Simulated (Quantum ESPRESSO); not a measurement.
# Carriers in BAs, part 3 of 5

How do electrons and holes move in BAs? Find the band edges, their curvature and the transport coefficients against doping.

Quantum ESPRESSO 7.5; DFT LDA, scalar-relativistic, plane waves, GBRV ultrasoft pseudopotentials.

So far. Step 2 (A first look on a coarse mesh): The cell starts stretched (-5.9 GPa), and the mesh shows a gap of 1.08 eV. The relaxed cell has a = 3.341, c = 5.531 Å (conventional setting).

### 4. Ground state

The self-consistent density of the unstrained cell, on which its band runs build.

scf.in

```
&CONTROL
  calculation = 'scf'
  prefix      = 'x'
  outdir      = './tmp'
  pseudo_dir  = './pseudo'
  tprnfor     = .true.
  tstress     = .true.
/
&SYSTEM
  ibrav       = 0
  nat         = 4
  ntyp        = 2
  ecutwfc     = 40.0
  ecutrho     = 240.0
  occupations = 'fixed'
  nbnd        = 10
/
&ELECTRONS
  conv_thr         = 1.0d-12
  mixing_beta      = 0.7
  electron_maxstep = 100
/
ATOMIC_SPECIES
 B      10.8100  B.upf
 As     74.9216  As.upf
CELL_PARAMETERS angstrom
     3.340624237    0.000000000    0.000000000
    -1.670312119    2.893065454    0.000000000
     0.000000000    0.000000000    5.531452356
ATOMIC_POSITIONS crystal
 B      0.333333333   0.666666667   0.374548371
 B      0.666666667   0.333333333   0.874548371
 As     0.333333333   0.666666667   0.000450629
 As     0.666666667   0.333333333   0.500450629
K_POINTS automatic
 9 9 4 0 0 0
```

The run is started by

```console
$ OMP_NUM_THREADS=1 mpirun -n 4 pw.x -nk 4 -in scf.in > scf.out
```

The program printed:

```text
[banner, memory and clock lines left out]
Program PWSCF v.7.5

     Message from routine setup:
     using ibrav=0 with symmetry is DISCOURAGED, use correct ibrav instead

     G-vector sticks info

     bravais-lattice index     =            0
     lattice parameter (alat)  =       6.3129  a.u.
     unit-cell volume          =     360.7627 (a.u.)^3
     number of atoms/cell      =            4
     number of atomic types    =            2
     number of electrons       =        16.00
     number of Kohn-Sham states=           10
     kinetic-energy cutoff     =      40.0000  Ry
     charge density cutoff     =     240.0000  Ry
     scf convergence threshold =      1.0E-12
     mixing beta               =       0.7000
     number of iterations used =            8  plain     mixing
     Exchange-correlation= SLA  PZ   NOGX NOGC
                           (   1   1   0   0   0   0   0)

     celldm(1)=   6.312865  celldm(2)=   0.000000  celldm(3)=   0.000000
     celldm(4)=   0.000000  celldm(5)=   0.000000  celldm(6)=   0.000000

     crystal axes: (cart. coord. in units of alat)
               a(1) = (   1.000000   0.000000   0.000000 )
               a(2) = (  -0.500000   0.866025   0.000000 )
               a(3) = (   0.000000   0.000000   1.655814 )

     reciprocal axes: (cart. coord. in units 2 pi/alat)
               b(1) = (  1.000000  0.577350 -0.000000 )
               b(2) = (  0.000000  1.154701  0.000000 )
               b(3) = (  0.000000 -0.000000  0.603933 )

     PseudoPot. # 1 for B  read from file:
     ./pseudo/B.upf
     Pseudo is Ultrasoft + core correction, Zval =  3.0
     Using radial grid of  781 points,  4 beta functions with:
                l(1) =   0
                l(2) =   0
                l(3) =   1
                l(4) =   1
     Q(r) pseudized with  8 coefficients,  rinner =    1.100   1.100   1.100

     PseudoPot. # 2 for As read from file:
     ./pseudo/As.upf
     Pseudo is Ultrasoft + core correction, Zval =  5.0
     Using radial grid of  875 points,  6 beta functions with:
                l(1) =   0
                l(2) =   0
                l(3) =   1
                l(4) =   1
                l(5) =   2
                l(6) =   2
     Q(r) pseudized with  8 coefficients,  rinner =    1.300   1.300   1.300
                                                       1.300   1.300

     atomic species   valence    mass     pseudopotential
     B                 3.00    10.81000     B ( 1.00)
     As                5.00    74.92160     As( 1.00)

     12 Sym. Ops. (no inversion) found ( 6 have fractional translation)

   Cartesian axes

     site n.     atom                  positions (alat units)
         1        B      tau(   1) = (  -0.0000000   0.5773503   0.6201824  )
         2        B      tau(   2) = (   0.5000000   0.2886751   1.4480894  )
         3        As     tau(   3) = (  -0.0000000   0.5773503   0.0007462  )
         4        As     tau(   4) = (   0.5000000   0.2886751   0.8286532  )

     number of k points=    36
                       cart. coord. in units 2pi/alat
        k(    1) = (   0.0000000   0.0000000   0.0000000), wk =   0.0061728
        k(    2) = (   0.0000000   0.0000000   0.1509831), wk =   0.0123457
        k(    3) = (   0.0000000   0.0000000  -0.3019663), wk =   0.0061728
        k(    4) = (   0.0000000   0.1283001   0.0000000), wk =   0.0370370
        k(    5) = (   0.0000000   0.1283001   0.1509831), wk =   0.0740741
        k(    6) = (   0.0000000   0.1283001  -0.3019663), wk =   0.0370370
        k(    7) = (   0.0000000   0.2566001   0.0000000), wk =   0.0370370
        k(    8) = (   0.0000000   0.2566001   0.1509831), wk =   0.0740741
        k(    9) = (   0.0000000   0.2566001  -0.3019663), wk =   0.0370370
        k(   10) = (   0.0000000   0.3849002   0.0000000), wk =   0.0370370
        k(   11) = (   0.0000000   0.3849002   0.1509831), wk =   0.0740741
        k(   12) = (   0.0000000   0.3849002  -0.3019663), wk =   0.0370370
        k(   13) = (   0.0000000   0.5132002   0.0000000), wk =   0.0370370
        k(   14) = (   0.0000000   0.5132002   0.1509831), wk =   0.0740741
        k(   15) = (   0.0000000   0.5132002  -0.3019663), wk =   0.0370370
        k(   16) = (   0.1111111   0.1924501   0.0000000), wk =   0.0370370
[...]
k(   29) = (   0.2222222   0.3849002   0.1509831), wk =   0.0740741
        k(   30) = (   0.2222222   0.3849002  -0.3019663), wk =   0.0370370
        k(   31) = (   0.2222222   0.5132002   0.0000000), wk =   0.0740741
        k(   32) = (   0.2222222   0.5132002   0.1509831), wk =   0.1481481
        k(   33) = (   0.2222222   0.5132002  -0.3019663), wk =   0.0740741
        k(   34) = (   0.3333333   0.5773503   0.0000000), wk =   0.0123457
        k(   35) = (   0.3333333   0.5773503   0.1509831), wk =   0.0246914
        k(   36) = (   0.3333333   0.5773503  -0.3019663), wk =   0.0123457

     Dense  grid:    22647 G-vectors     FFT dimensions: (  32,  32,  54)

     Smooth grid:    12325 G-vectors     FFT dimensions: (  25,  25,  48)

     Initial potential from superposition of free atoms

     starting charge      15.9991, renormalised to      16.0000
     Starting wfcs are   16 randomized atomic wfcs

     per-process dynamical memory:    22.6 Mb

     Self-consistent Calculation

     iteration #  1     ecut=    40.00 Ry     beta= 0.70
     Davidson diagonalization with overlap
     ethr =  1.00E-02,  avg # of iterations =  2.3

     total energy              =     -92.29719253 Ry
     estimated scf accuracy    <       0.29829341 Ry

     iteration #  2     ecut=    40.00 Ry     beta= 0.70
     Davidson diagonalization with overlap
     ethr =  1.86E-03,  avg # of iterations =  2.4

     total energy              =     -92.37285592 Ry
     estimated scf accuracy    <       0.06082200 Ry

     iteration #  3     ecut=    40.00 Ry     beta= 0.70
     Davidson diagonalization with overlap
     ethr =  3.80E-04,  avg # of iterations =  2.3

     total energy              =     -92.38046583 Ry
     estimated scf accuracy    <       0.00172771 Ry

     iteration #  4     ecut=    40.00 Ry     beta= 0.70
     Davidson diagonalization with overlap
     c_bands:  1 eigenvalues not converged
     ethr =  1.08E-05,  avg # of iterations =  7.3

     total energy              =     -92.38175800 Ry
     estimated scf accuracy    <       0.00164628 Ry

     iteration #  5     ecut=    40.00 Ry     beta= 0.70
     Davidson diagonalization with overlap
     ethr =  1.03E-05,  avg # of iterations =  2.2

     total energy              =     -92.38222474 Ry
[...]
estimated scf accuracy    <       0.00000004 Ry

     iteration # 12     ecut=    40.00 Ry     beta= 0.70
     Davidson diagonalization with overlap
     ethr =  2.54E-10,  avg # of iterations =  1.0

     total energy              =     -92.38224131 Ry
     estimated scf accuracy    <       0.00000003 Ry

     iteration # 13     ecut=    40.00 Ry     beta= 0.70
     Davidson diagonalization with overlap
     ethr =  2.01E-10,  avg # of iterations =  1.2

     total energy              =     -92.38224130 Ry
     estimated scf accuracy    <       0.00000001 Ry

     iteration # 14     ecut=    40.00 Ry     beta= 0.70
     Davidson diagonalization with overlap
     ethr =  8.91E-11,  avg # of iterations =  2.6

     total energy              =     -92.38224130 Ry
     estimated scf accuracy    <          1.2E-09 Ry

     iteration # 15     ecut=    40.00 Ry     beta= 0.70
     Davidson diagonalization with overlap
     ethr =  7.25E-12,  avg # of iterations =  4.0

     total energy              =     -92.38224131 Ry
     estimated scf accuracy    <          1.7E-10 Ry

     iteration # 16     ecut=    40.00 Ry     beta= 0.70
     Davidson diagonalization with overlap
     ethr =  1.05E-12,  avg # of iterations =  4.1

     total energy              =     -92.38224131 Ry
     estimated scf accuracy    <          4.0E-10 Ry

     iteration # 17     ecut=    40.00 Ry     beta= 0.70
     Davidson diagonalization with overlap
     ethr =  1.05E-12,  avg # of iterations =  3.1

     total energy              =     -92.38224131 Ry
     estimated scf accuracy    <          7.9E-11 Ry

     iteration # 18     ecut=    40.00 Ry     beta= 0.70
     Davidson diagonalization with overlap
     ethr =  4.96E-13,  avg # of iterations =  2.1

     End of self-consistent calculation

          k = 0.0000 0.0000 0.0000 (  1521 PWs)   bands (ev):

    -6.9553  -4.1094  -0.2811   6.7501   6.7501   8.4792   8.8747   8.8747
    11.1497  11.5978

          k = 0.0000 0.0000 0.1510 (  1551 PWs)   bands (ev):

    -6.7004  -4.8606   0.9799   6.5333   6.9689   6.9689   8.3986   8.3986
    11.3270  12.0769

          k = 0.0000 0.0000-0.3020 (  1522 PWs)   bands (ev):

    -5.9588  -5.9588   3.5611   3.5611   7.5803   7.5803   7.5803   7.5803
    11.8184  11.8184

          k = 0.0000 0.1283 0.0000 (  1553 PWs)   bands (ev):

    -6.7711  -3.9452  -0.1235   5.5029   6.3479   7.7484   8.1638   8.5086
    11.1482  12.1353

          k = 0.0000 0.1283 0.1510 (  1546 PWs)   bands (ev):

    -6.5173  -4.6884   1.1141   5.7382   6.3492   6.5723   7.4511   8.0344
    11.3288  12.3668

          k = 0.0000 0.1283-0.3020 (  1536 PWs)   bands (ev):

    -5.7793  -5.7793   3.6204   3.6204   6.4338   6.4338   7.1994   7.1994
    12.0463  12.0463

          k = 0.0000 0.2566 0.0000 (  1547 PWs)   bands (ev):

    -6.2281  -3.4817   0.2980   3.4182   5.5848   5.6306   7.2863   7.7888
    10.6686  12.6685

          k = 0.0000 0.2566 0.1510 (  1550 PWs)   bands (ev):

    -5.9783  -4.1926   1.3943   3.7525   4.8002   5.8159   6.8358   7.3153
    10.5833  12.3643

          k = 0.0000 0.2566-0.3020 (  1536 PWs)   bands (ev):

    -5.2541  -5.2541   3.2893   3.2893   4.9818   4.9818   6.4617   6.4617
    11.3903  11.3903

          k = 0.0000 0.3849 0.0000 (  1555 PWs)   bands (ev):

    -5.3695  -2.8811   0.5256   2.0533   3.5324   4.9386   6.0796   7.1656
    10.2405  12.9091

          k = 0.0000 0.3849 0.1510 (  1547 PWs)   bands (ev):

    -5.1306  -3.4793   0.8680   2.6961   3.0774   5.1733   6.3896   6.6916
    10.2068  11.7563

          k = 0.0000 0.3849-0.3020 (  1538 PWs)   bands (ev):

    -4.4460  -4.4460   1.6541   1.6541   5.0674   5.0674   5.8287   5.8287
    10.8136  10.8136

          k = 0.0000 0.5132 0.0000 (  1553 PWs)   bands (ev):

    -4.3900  -2.7451   0.1803   1.8621   2.4358   4.5879   4.9718   6.8242
     9.9573  12.6197

          k = 0.0000 0.5132 0.1510 (  1537 PWs)   bands (ev):

    -4.1813  -2.9898  -0.0842   1.1588   3.5722   4.8241   5.7135   6.3498
    10.1622  11.1210

          k = 0.0000 0.5132-0.3020 (  1536 PWs)   bands (ev):

    -3.6199  -3.6199   0.2228   0.2228   5.4336   5.4336   5.4834   5.4834
    10.6039  10.6039

          k = 0.1111 0.1925 0.0000 (  1553 PWs)   bands (ev):

    -6.4071  -3.6300   0.1699   4.1325   5.4182   6.3822   7.6433   7.7384
[...]
k = 0.1111 0.1925 0.1510 (  1553 PWs)   bands (ev):

[...]
k = 0.1111 0.1925-0.3020 (  1546 PWs)   bands (ev):

[...]
k = 0.1111 0.3208 0.0000 (  1545 PWs)   bands (ev):

[...]
k = 0.1111 0.3208 0.1510 (  1544 PWs)   bands (ev):

[...]
k = 0.1111 0.3208-0.3020 (  1544 PWs)   bands (ev):

[...]
k = 0.1111 0.4491 0.0000 (  1535 PWs)   bands (ev):

[...]
k = 0.1111 0.4491 0.1510 (  1537 PWs)   bands (ev):

[...]
k = 0.1111 0.4491-0.3020 (  1542 PWs)   bands (ev):

[...]
k = 0.1111 0.5774 0.0000 (  1534 PWs)   bands (ev):

[...]
k = 0.1111 0.5774 0.1510 (  1535 PWs)   bands (ev):

[...]
k = 0.1111 0.5774-0.3020 (  1526 PWs)   bands (ev):

[...]
k = 0.2222 0.3849 0.0000 (  1538 PWs)   bands (ev):

[...]
k = 0.2222 0.3849 0.1510 (  1546 PWs)   bands (ev):

    -4.6455  -3.1224   0.7498   2.3594   3.3568   3.4973   4.9754   6.3051
    11.8491  12.1419

          k = 0.2222 0.3849-0.3020 (  1540 PWs)   bands (ev):

    -3.9979  -3.9979   1.3771   1.3771   3.9886   3.9886   5.4835   5.4835
    12.0169  12.0169

          k = 0.2222 0.5132 0.0000 (  1534 PWs)   bands (ev):

    -3.9189  -2.6744   0.6509   1.8684   2.3392   3.1866   4.7574   4.8437
    10.5534  13.4979

          k = 0.2222 0.5132 0.1510 (  1532 PWs)   bands (ev):

    -3.7323  -2.8104   0.2877   1.2420   2.5429   4.1593   4.3326   5.6320
    11.4786  12.5599

          k = 0.2222 0.5132-0.3020 (  1528 PWs)   bands (ev):

    -3.2583  -3.2583   0.4081   0.4081   3.2566   3.2566   5.8489   5.8489
    11.5954  11.5954

          k = 0.3333 0.5774 0.0000 (  1524 PWs)   bands (ev):

    -3.1334  -3.1334   1.3657   1.3657   1.6124   3.9518   3.9518   4.1931
    10.0481  15.1034

          k = 0.3333 0.5774 0.1510 (  1518 PWs)   bands (ev):

    -3.0461  -3.0461   0.7422   0.7422   1.8695   3.6031   4.9764   4.9764
    11.1737  13.1630

          k = 0.3333 0.5774-0.3020 (  1524 PWs)   bands (ev):

    -2.9474  -2.9474   0.2836   0.2836   2.5994   2.5994   5.9977   5.9977
    11.6369  11.6369

     highest occupied, lowest unoccupied level (ev):     8.8747    9.9573

!    total energy              =     -92.38224131 Ry
     estimated scf accuracy    <          5.2E-14 Ry

     The total energy is the sum of the following terms:
     one-electron contribution =      13.52250019 Ry
     hartree contribution      =       2.50502055 Ry
     xc contribution           =     -68.33300376 Ry
     ewald contribution        =     -40.07675828 Ry

     convergence has been achieved in  18 iterations

     Forces acting on atoms (cartesian axes, Ry/au):

     atom    1 type  1   force =     0.00000000   -0.00000000    0.00000048
     atom    2 type  1   force =     0.00000000    0.00000000    0.00000048
     atom    3 type  2   force =     0.00000000    0.00000000   -0.00000048
     atom    4 type  2   force =     0.00000000    0.00000000   -0.00000048

     Total force =     0.000001     Total SCF correction =     0.000000

     Computing stress (Cartesian axis) and pressure

          total   stress  (Ry/bohr**3)                   (kbar)     P=       -0.14
  -0.00000099  -0.00000000   0.00000000           -0.15       -0.00        0.00
  -0.00000000  -0.00000099   0.00000000           -0.00       -0.15        0.00
   0.00000000   0.00000000  -0.00000084            0.00        0.00       -0.12

     XML data file, charge density, pseudopotentials, collected wavefunctions
```

Elapsed: 5.1 s, on 4 MPI ranks of Arm Neoverse V2, shared host; peak memory 0.08 GiB.

At this level the gap is 1.08 eV on the k-mesh of the self-consistent run, which can miss the band edges.

(Continued in part 4 of 5.)

[Launcher and loader lines and one remark on files are left out of these logs.]

[Logs are printed without paths, hosts, clocks, repeated set-up lines and the standing remarks that a program may print on its own settings, such as how far it seeks lower states.]

[Hosts, paths, dates, database ids (printed as entryN), source tags and the programs' standing remarks are cut or masked in the printed files.]
